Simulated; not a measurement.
# Collinear magnetic orders of EuMg2Bi2

Aim: find out whether EuMg2Bi2 carries moments, and which collinear order costs least.

Main program and level: unnamed code; PBE with U = 6 eV on Eu f; plane-wave spin-polarised DFT, collinear, default PAW files, self-consistent single point.

## (1) Starting point

The structure is trigonal, space group P-3m1 (No. 164). The conventional cell has a = 4.772 Å, b = 4.772 Å, c = 7.837 Å, α = 90.00°, β = 90.00°, γ = 120.00°. Nearest to Eu lie 6 Bi at 3.38 Å. Mg has 4 Bi at 2.92 to 2.96 Å nearest. Nearest to Bi lie 4 Mg at 2.92 to 2.96 Å and 3 Eu at 3.38 Å. Farther neighbours are not listed.

## (2) Order 1, typed as ferro +

A self-consistent run from these starting moments shows which magnetic state they lead to.

All moments start parallel, the simplest order.

input.yaml reads:

```yaml
crystal:
  lattice:
    - [4.7716, 0.0, 0.0]
    - [-2.3858, 4.1323268167, 0.0]
    - [0.0, 0.0, 7.8365]
  atoms:
    - { symbol: Eu, position: [0.0, 0.0, 0.0], spin: 7.0 }
    - { symbol: Mg, position: [0.6666666667, 0.3333333333, 0.6276] }
    - { symbol: Mg, position: [0.3333333333, 0.6666666667, 0.3724] }
    - { symbol: Bi, position: [0.6666666667, 0.3333333333, 0.24992] }
    - { symbol: Bi, position: [0.3333333333, 0.6666666667, 0.75008] }
magnetization:
  spin_polarized: true
kpoints:
  mp_grid: { grid: [8, 8, 6] }
hamiltonian:
  xc: pbe
  hubbard: { sites: [{ species: Eu, l: f, u_eff: 6.0 }] }
scf:
  occupations: { method: fermi_dirac, width: 0.15 }
  lower_state_search: "off"
checkpoint:
  write: ground.run
  compress: false
  write_wavefunctions: false
  write_every: 100000
```

Run with:

```console
> dft run input.yaml --threads 4 --pin off --max-ram 8192MiB --backend cpu --events-out ev --progress --plain --runs-dir out
```

Numbers of over 12 decimals in the logs are rounded to 6 here.

The program printed:

```text
Eu: projections on atomic orbitals take those of the free atom [Kr 4d10] 4f7 5s2 5p6 5d0 6s2, of charge +0.00 (hamiltonian.pseudopotentials.projection_atoms); the dataset's partial waves leave at most 1.0e-3 of an orbital's norm unspanned inside its sphere
Mg: projections on atomic orbitals take those of the free atom [He] 2s2 2p6 3s2, of charge +0.00 (hamiltonian.pseudopotentials.projection_atoms); the dataset's partial waves leave at most 2.0e-8 of an orbital's norm unspanned inside its sphere
Bi: projections on atomic orbitals take those of the free atom [Xe 4f14] 5d10 6s2 6p3, of charge +0.00 (hamiltonian.pseudopotentials.projection_atoms); the dataset's partial waves leave at most 4.7e-5 of an orbital's norm unspanned inside its sphere
band count auto-derived: 46, from the close of a first SCF at 45 (N_el = 67.0; filled up to band 34; 45 by the electrons, moments and atoms)
Engine: dft, x86_64-unknown-linux-gnu
Pseudopotentials: kind: paw
Pseudopotential: Eu, paw, valence charge 17, recommended cutoff 420 eV (normal), Eu.paw
Pseudopotential: Mg, paw, valence charge 10, recommended cutoff 420 eV (normal), Mg.paw
Pseudopotential: Bi, paw, valence charge 15, recommended cutoff 420 eV (normal), Bi.paw
Functional definition: PBE
  parameter kappa = 0.804
  parameter beta = 0.066725
  exchange = pbe_x(kappa = kappa, mu = beta*pi^2/3)
  correlation = pbe_c(beta = beta)
Crystal: 5 atoms, lattice volume = 154.519 Å³
Basis set: ecut = 420 eV, 3009 PW (Γ)
Bands: 45, of which v1, the nominal top of the filled ones, is band 34 counted from 1 (33 counted from 0)
Symmetry: 12 space group operations
Space group: P-3m1 (ITA 164), of the structure as read, at distance tolerance 5.4e-5 Å
Magnetic group: BNS 164.85 (UNI 1315), of the structure as read, at distance tolerance 5.4e-5 Å
k-points: 50 of 384
Non-local potential: Eu, projectors of the file, l = 0: 3, l = 1: 2, l = 2: 2, l = 3: 3
Non-local potential: Mg, projectors of the file, l = 0: 3, l = 1: 2, l = 2: 1
Non-local potential: Bi, projectors of the file, l = 0: 2, l = 1: 2, l = 2: 2, l = 3: 2
PAW form: soft (Blöchl's): semilocal exchange-correlation on the pseudo side does not see the compensation charge
PAW one-centre angular grid: Eu, 590 points (default); XC on 64 Gauss nodes
PAW one-centre angular grid: Mg, 110 points (default); XC on 64 Gauss nodes
PAW one-centre angular grid: Bi, 590 points (default); XC on 64 Gauss nodes
Initial density: superposition of atomic densities (chi_scale 0.1, normalization cell)
Starting moments: Σ|m| = 7 μB on 1 of 5 sites
Initial wavefunctions: pseudopotential atomic-orbital guess
Functional: x = pbe(κ = 0.804, μ = 0.219515), c = pbe(β = 0.066725)
SCF iter   1: F=—  HF=-37408.526173 eV  |F-HF|=—  |Δ(HF+E_count)|=         —  Δρ=1.66e-1 (↑1.66e-1 ↓1.25e-1)  dr2=4.99e0  dr2_m=2.97e1  M=7.038 μB ∫|m|=7.664 μB  β_m=1.00  ethr=3.10e-3  ⟨swp⟩=6.8  Hψ=18119  notcnv=0
preconditioner: auto → Kerker (q_TF=auto, 2.374 Å⁻¹)  [metal: Δε(μ)=0.245 eV  Ē_g=7.694 eV  σ=0.150 eV  W_gap=0.38  n_scr=34 (ndim 8)  ℏωp=14.3 eV  f_vac=0.008  D(μ)=0.33/eV (n_scr^D=0)]
spin=Collinear: Kerker preconditioning applied to the charge; magnetization (m = ρ↑ − ρ↓) channel mixes plain (no charge-response kernel on spin).
SCF iter   2: F=—  HF=-37401.679263 eV  |F-HF|=—  |Δ(HF+E_count)|=    6.85e0  Δρ=3.16e-2 (↑3.16e-2 ↓1.46e-2)  dr2=2.12e0  dr2_m=6.01e-1  M=7.007 μB ∫|m|=7.416 μB  β_m=1.00  ethr=3.10e-3  ⟨swp⟩=3.6  Hψ=11761  notcnv=0
preconditioner: auto → Resta (q_TF=auto, 2.374 Å⁻¹)  ε∞=4.3  [insulator: Δε(μ)=0.431 eV  Ē_g=7.848 eV  σ=0.150 eV  W_gap=0.61  n_scr=34 (ndim 8)  ℏωp=14.3 eV  f_vac=0.007  D(μ)=0.14/eV (n_scr^D=0)  ε∞_Penn≈4.3]
spin=Collinear: Resta preconditioning applied to the charge; magnetization (m = ρ↑ − ρ↓) channel mixes plain (no charge-response kernel on spin).
SCF iter   3: F=—  HF=-37404.766411 eV  |F-HF|=—  |Δ(HF+E_count)|=    3.09e0  Δρ=6.46e-3 (↑6.46e-3 ↓5.00e-3)  dr2=4.50e-1  dr2_m=4.52e-3  M=7.004 μB ∫|m|=7.297 μB  β_m=1.00  ethr=3.10e-3  ⟨swp⟩=3.9  Hψ=11696  notcnv=0  defer=163
SCF iter   4: F=—  HF=-37406.137216 eV  |F-HF|=—  |Δ(HF+E_count)|=    1.37e0  Δρ=4.40e-3 (↑4.40e-3 ↓2.01e-3)  dr2=4.25e-2  dr2_m=5.23e-3  M=7.003 μB ∫|m|=7.258 μB  β_m=0.30  ethr=6.72e-4  ⟨swp⟩=3.7  Hψ=9319  notcnv=0  defer=162
SCF iter   5: F=—  HF=-37408.545272 eV  |F-HF|=—  |Δ(HF+E_count)|=    2.41e0  Δρ=3.35e-3 (↑1.69e-3 ↓3.35e-3)  dr2=3.00e-2  dr2_m=2.88e-3  M=7.004 μB ∫|m|=7.252 μB  β_m=1.00  ethr=6.35e-5  ⟨swp⟩=2.6  Hψ=8897  notcnv=0  defer=160
SCF iter   6: F=—  HF=-37409.245669 eV  |F-HF|=—  |Δ(HF+E_count)|=   7.00e-1  Δρ=3.38e-3 (↑3.38e-3 ↓1.04e-3)  dr2=8.58e-3  dr2_m=6.34e-3  M=7.003 μB ∫|m|=7.232 μB  β_m=0.30  ethr=4.47e-5  ⟨swp⟩=2.5  Hψ=8414  notcnv=0  defer=158
SCF iter   7: F=—  HF=-37409.609202 eV  |F-HF|=—  |Δ(HF+E_count)|=   3.64e-1  Δρ=1.53e-3 (↑8.74e-4 ↓1.53e-3)  dr2=1.15e-3  dr2_m=1.90e-3  M=7.003 μB ∫|m|=7.234 μB  β_m=1.00  ethr=1.28e-5  ⟨swp⟩=2.2  Hψ=7406  notcnv=0  defer=148
SCF iter   8: F=—  HF=-37409.787190 eV  |F-HF|=—  |Δ(HF+E_count)|=   1.78e-1  Δρ=1.03e-3 (↑1.03e-3 ↓4.55e-4)  dr2=6.22e-4  dr2_m=7.49e-4  M=7.003 μB ∫|m|=7.232 μB  β_m=0.30  ethr=1.71e-6  ⟨swp⟩=2.9  Hψ=8158  notcnv=0  defer=148
SCF iter   9: F=—  HF=-37409.858246 eV  |F-HF|=—  |Δ(HF+E_count)|=   7.11e-2  Δρ=6.30e-4 (↑3.85e-4 ↓6.30e-4)  dr2=2.99e-4  dr2_m=2.81e-4  M=7.003 μB ∫|m|=7.233 μB  β_m=1.00  ethr=9.29e-7  ⟨swp⟩=2.0  Hψ=7037  notcnv=0  defer=148
SCF iter  10: F=—  HF=-37409.893784 eV  |F-HF|=—  |Δ(HF+E_count)|=   3.55e-2  Δρ=2.19e-4 (↑2.19e-4 ↓2.04e-4)  dr2=3.56e-6  dr2_m=6.21e-5  M=7.003 μB ∫|m|=7.232 μB  β_m=1.00  ethr=4.46e-7  ⟨swp⟩=2.5  Hψ=7221  notcnv=0  defer=148
[...]
Mixer restart at iter 11: flushing history
spin-set hold released at iteration 11 (site moments contracting): the magnetisation degrees of freedom join the quasi-Newton model from the next iteration; the mixer history was flushed
SCF iter  12: F=—  HF=-37409.917816 eV  |F-HF|=—  |Δ(HF+E_count)|=   7.57e-3  Δρ=1.61e-4 (↑9.57e-5 ↓1.61e-4)  dr2=1.16e-5  dr2_m=2.20e-5  M=7.003 μB ∫|m|=7.232 μB  β_m=0.65  ethr=5.31e-9  ⟨swp⟩=3.0  Hψ=9000  notcnv=0  defer=148
SCF iter  13: F=—  HF=-37409.925500 eV  |F-HF|=—  |Δ(HF+E_count)|=   7.68e-3  Δρ=1.72e-4 (↑1.72e-4 ↓8.68e-5)  dr2=9.48e-6  dr2_m=2.36e-5  M=7.003 μB ∫|m|=7.230 μB  β_m=0.78  ethr=5.31e-9  ⟨swp⟩=3.8  Hψ=9901  notcnv=0  defer=148
SCF iter  14: F=—  HF=-37409.925508 eV  |F-HF|=—  |Δ(HF+E_count)|=   7.99e-6  Δρ=3.90e-5 (↑3.90e-5 ↓3.27e-5)  dr2=6.23e-6  dr2_m=2.22e-7  M=7.003 μB ∫|m|=7.231 μB  β_m=0.69  ethr=5.31e-9  ⟨swp⟩=2.4  Hψ=7083  notcnv=0  defer=148
SCF iter  15: F=—  HF=-37409.925504 eV  |F-HF|=—  |Δ(HF+E_count)|=   3.44e-6  Δρ=1.43e-5 (↑1.43e-5 ↓9.48e-6)  dr2=5.43e-8  dr2_m=1.96e-7  M=7.003 μB ∫|m|=7.231 μB  β_m=0.75  ethr=1.49e-10  ⟨swp⟩=11.3  Hψ=23344  notcnv=0
SCF iter  16: F=-37409.925504 eV  HF=-37409.925504 eV  |F-HF|=1.37e-8  |Δ(HF+E_count)|=   1.29e-7  Δρ=3.99e-6 (↑3.99e-6 ↓2.94e-6)  dr2=6.48e-9  dr2_m=1.64e-8  M=7.003 μB ∫|m|=7.231 μB  ethr=8.10e-11  ⟨swp⟩=3.6  Hψ=9219  notcnv=0
SCF 1, on 45 bands, converged in 16 iterations: F = -37409.925504 eV; the run's SCF on all bands comes behind
  greatest PAW one-centre occupation: 1.000 electrons in one spin orbital (limit 2), on the Eu atom at site 0 (counted from 0), in its partial waves of l = 0
The result of the SCF on 45 bands, without forces or a stress, told ahead of the SCF on all bands, whose result is the run's:
SCF converged after 16 iterations
Magnetization: 7.0034 μB (37.0017 up, 29.9983 down)
Absolute magnetization: 7.2316 μB (∫|ρ↑−ρ↓|, with the PAW one-centre terms)
Spin contamination: 0.0218 ħ² per cell (⟨S²⟩ above its minimum at these occupations)
Per-site moments (μB) at R_I (Å): [(6.956835, 1.394293), (-0.00996658, 1.203386), (-0.00996658, 1.203386), (-0.021661, 1.203386), (-0.021661, 1.203386)]
Free energy (F): -37409.925504 eV
Harris-Foulkes:  -37409.925504 eV  (|F-HF|=1.37e-8)
Internal energy: -37409.910508 eV  (E = F + TS)
E sigma→0 (E₀):  -37409.918006 eV
Entropy (-TS):   -0.014996 eV (-2.999 meV/atom)
Fermi energy:    8.651258 eV
--- Per-component energies (eV) ---
  E_band       = -970.952689
  E_kinetic    = 1109.829536
  E_local      = -8664.162323  (includes V_loc(G=0)·N_el)
  E_nonlocal   = 1787.007861
  E_hartree    = 3119.907347
  E_xc         = -535.651519
  E_vxc        = -564.151363  (∫ρ·V_xc dr)
  E_hubbard    = 0.066098  (on-site DFT+U / exact-exchange correction)
  E_vhub       = -20.852917  (the Hubbard potential's part of the band-sum identity)
  E_paw        = -28305.492941  (= ΣΔE_a)
  E_vpaw       = -858.438650  (= ΣTr[D̂ρ^β])
  E_aug_tail   = -0.000880  (compensation charges beyond the density's cutoff)
  E_ewald      = -5921.413687
  E_smearing   = -0.014996  (= −TS)
  E_closure    = 0.000000  (closes the sum)
  Σ components = -37409.925504   (vs F -37409.925504, Δ=0.00e0)
--- Band table (eV; the first three rows and the last of 100) ---
  k-point 0 ↑: bands = [... 30 lower, 6.1335, 6.1751, 7.0815, 7.0815, 8.4653, 8.4653, 8.5058, 8.8437, ... 7 higher]
  k-point 1 ↑: bands = [... 30 lower, 6.1339, 6.1751, 7.1337, 7.1337, 7.6225, 8.3421, 8.3421, 9.3510, ... 7 higher]
  k-point 2 ↑: bands = [... 30 lower, 6.1347, 6.1751, 6.7210, 7.2680, 7.2680, 8.0862, 8.0862, 9.3068, ... 7 higher]
  k-point 49 ↓: bands = [... 30 lower, 10.1169, 10.3325, 11.4734, 11.9319, 12.4538, 12.4582, 12.9692, 13.4476, ... 7 higher]
Bands: 46, of which v1, the nominal top of the filled ones, is band 34 counted from 1 (33 counted from 0)
Initial density: handed on by an earlier stage of this run
Starting moments: Σ|m| = 7 μB on 1 of 5 sites; this step starts from the density that it was given
iter 1 solved again at ethr=6.80e-7 eV; its pass at ethr=3.10e-3 eV (dr2=4.56e-4 eV) is discarded
SCF iter   1: F=—  HF=-37409.925519 eV  |F-HF|=—  |Δ(HF+E_count)|=         —  Δρ=4.33e-6 (↑4.33e-6 ↓2.75e-6)  dr2=1.16e-8  dr2_m=1.69e-8  M=7.003 μB ∫|m|=7.231 μB  β_m=0.30  ethr=6.80e-7  ⟨swp⟩=3.4  Hψ=33300  notcnv=0
eigensolver tolerance schedule: the retry pair's looser diagonalisation over-reported the residual by 39268.72 of it (diagonalisation noise at an unbounded share of the residual, at the tolerance the schedule requests for it); recorded, not acted on — ethr = c·dr2/N_el stays at c = 1.0e-1
preconditioner: auto → Resta (q_TF=auto, 2.374 Å⁻¹)  ε∞=4.2  [insulator: Δε(μ)=0.338 eV  Ē_g=8.000 eV  σ=0.150 eV  W_gap=0.51  n_scr=34 (ndim 8)  ℏωp=14.3 eV  f_vac=0.025  D(μ)=0.14/eV (n_scr^D=0)  ε∞_Penn≈4.2]
spin=Collinear: Resta preconditioning applied to the charge; magnetization (m = ρ↑ − ρ↓) channel mixes plain (no charge-response kernel on spin).
SCF iter   2: F=—  HF=-37409.925504 eV  |F-HF|=—  |Δ(HF+E_count)|=   1.48e-5  Δρ=2.30e-6 (↑2.27e-6 ↓2.30e-6)  dr2=3.20e-9  dr2_m=7.00e-9  M=7.003 μB ∫|m|=7.231 μB  β_m=0.46  ethr=1.73e-11  ⟨swp⟩=11.4  Hψ=24581  notcnv=0
SCF iter   3: F=-37409.925504 eV  HF=-37409.925504 eV  |F-HF|=3.30e-9  |Δ(HF+E_count)|=   7.94e-9  Δρ=1.24e-6 (↑1.24e-6 ↓1.09e-6)  dr2=1.56e-9  dr2_m=1.76e-9  M=7.003 μB ∫|m|=7.231 μB  ethr=4.77e-12  ⟨swp⟩=1.2  Hψ=12426  notcnv=0
SCF 2 converged in 3 iterations: F = -37409.925504 eV  dr2 = 1.56e-9
SCF converged after 19 iterations (16 of them on 45 bands)
Magnetization: 7.0034 μB (37.0017 up, 29.9983 down)
Absolute magnetization: 7.2316 μB (∫|ρ↑−ρ↓|, with the PAW one-centre terms)
Spin contamination: 0.0218 ħ² per cell (⟨S²⟩ above its minimum at these occupations)
Per-site moments (μB) at R_I (Å): [(6.956840, 1.394293), (-0.00996583, 1.203386), (-0.00996583, 1.203386), (-0.021663, 1.203386), (-0.021663, 1.203386)]
Free energy (F): -37409.925504 eV
Harris-Foulkes:  -37409.925504 eV  (|F-HF|=3.30e-9)
Internal energy: -37409.910508 eV  (E = F + TS)
E sigma→0 (E₀):  -37409.918006 eV
Entropy (-TS):   -0.014996 eV (-2.999 meV/atom)
Fermi energy:    8.651258 eV
--- Per-component energies (eV) ---
  E_band       = -970.953359
  E_kinetic    = 1109.829652
  E_local      = -8664.164277  (includes V_loc(G=0)·N_el)
  E_nonlocal   = 1787.008413
  E_hartree    = 3119.908811
  E_xc         = -535.651547
  E_vxc        = -564.151388  (∫ρ·V_xc dr)
  E_hubbard    = 0.066096  (on-site DFT+U / exact-exchange correction)
  E_vhub       = -20.852934  (the Hubbard potential's part of the band-sum identity)
  E_paw        = -28305.493089  (= ΣΔE_a)
  E_vpaw       = -858.439096  (= ΣTr[D̂ρ^β])
  E_aug_tail   = -0.000880  (compensation charges beyond the density's cutoff)
  E_ewald      = -5921.413687
  E_smearing   = -0.014996  (= −TS)
  E_closure    = 0.000000  (closes the sum)
  Σ components = -37409.925504   (vs F -37409.925504, Δ=0.00e0)
--- Band table (eV; the first three rows and the last of 100) ---
  k-point 0 ↑: bands = [... 30 lower, 6.1334, 6.1750, 7.0815, 7.0815, 8.4653, 8.4653, 8.5058, 8.8437, ... 8 higher]
  k-point 1 ↑: bands = [... 30 lower, 6.1338, 6.1750, 7.1338, 7.1338, 7.6225, 8.3421, 8.3421, 9.3510, ... 8 higher]
  k-point 2 ↑: bands = [... 30 lower, 6.1346, 6.1751, 6.7209, 7.2680, 7.2680, 8.0862, 8.0862, 9.3068, ... 8 higher]
  k-point 49 ↓: bands = [... 30 lower, 10.1169, 10.3325, 11.4734, 11.9319, 12.4538, 12.4582, 12.9692, 13.4476, ... 8 higher]
Occupation matrices written to <dir>
```

Wall time 15 s (4 threads of Intel Xeon 6975P-C (Granite Rapids), shared host); peak memory 0.96 GiB.

Reading the cycles: dr2 is the Hartree energy of the density residual (eV), the measure of convergence; HF is the Harris–Foulkes estimate of the energy, which meets the free energy F at convergence.

Site moment by atom:

| atom | site moment (μB) |
| --- | --- |
| Eu1 | 6.96 |
| Mg2 | -0.01 |
| Mg3 | -0.01 |
| Bi4 | -0.02 |
| Bi5 | -0.02 |

The run ends ferromagnetic, with moments up to 6.96 μB.

(Continued in part 2 of 2.)

[Logs and program files are shortened in this print: banners, set-up blocks, solver, clock and traceback lines can be left out without a mark of their own.]

[Logs are printed without paths, hosts, clocks, repeated set-up lines and the standing remarks that a program may print on its own settings, such as how far it seeks lower states.]

[Hosts, paths, dates, database ids (printed as entryN), source tags and the programs' standing remarks are cut or masked in the printed files.]

[Where a cell is said to come from a database of computed structures, the database is the Materials Project.]
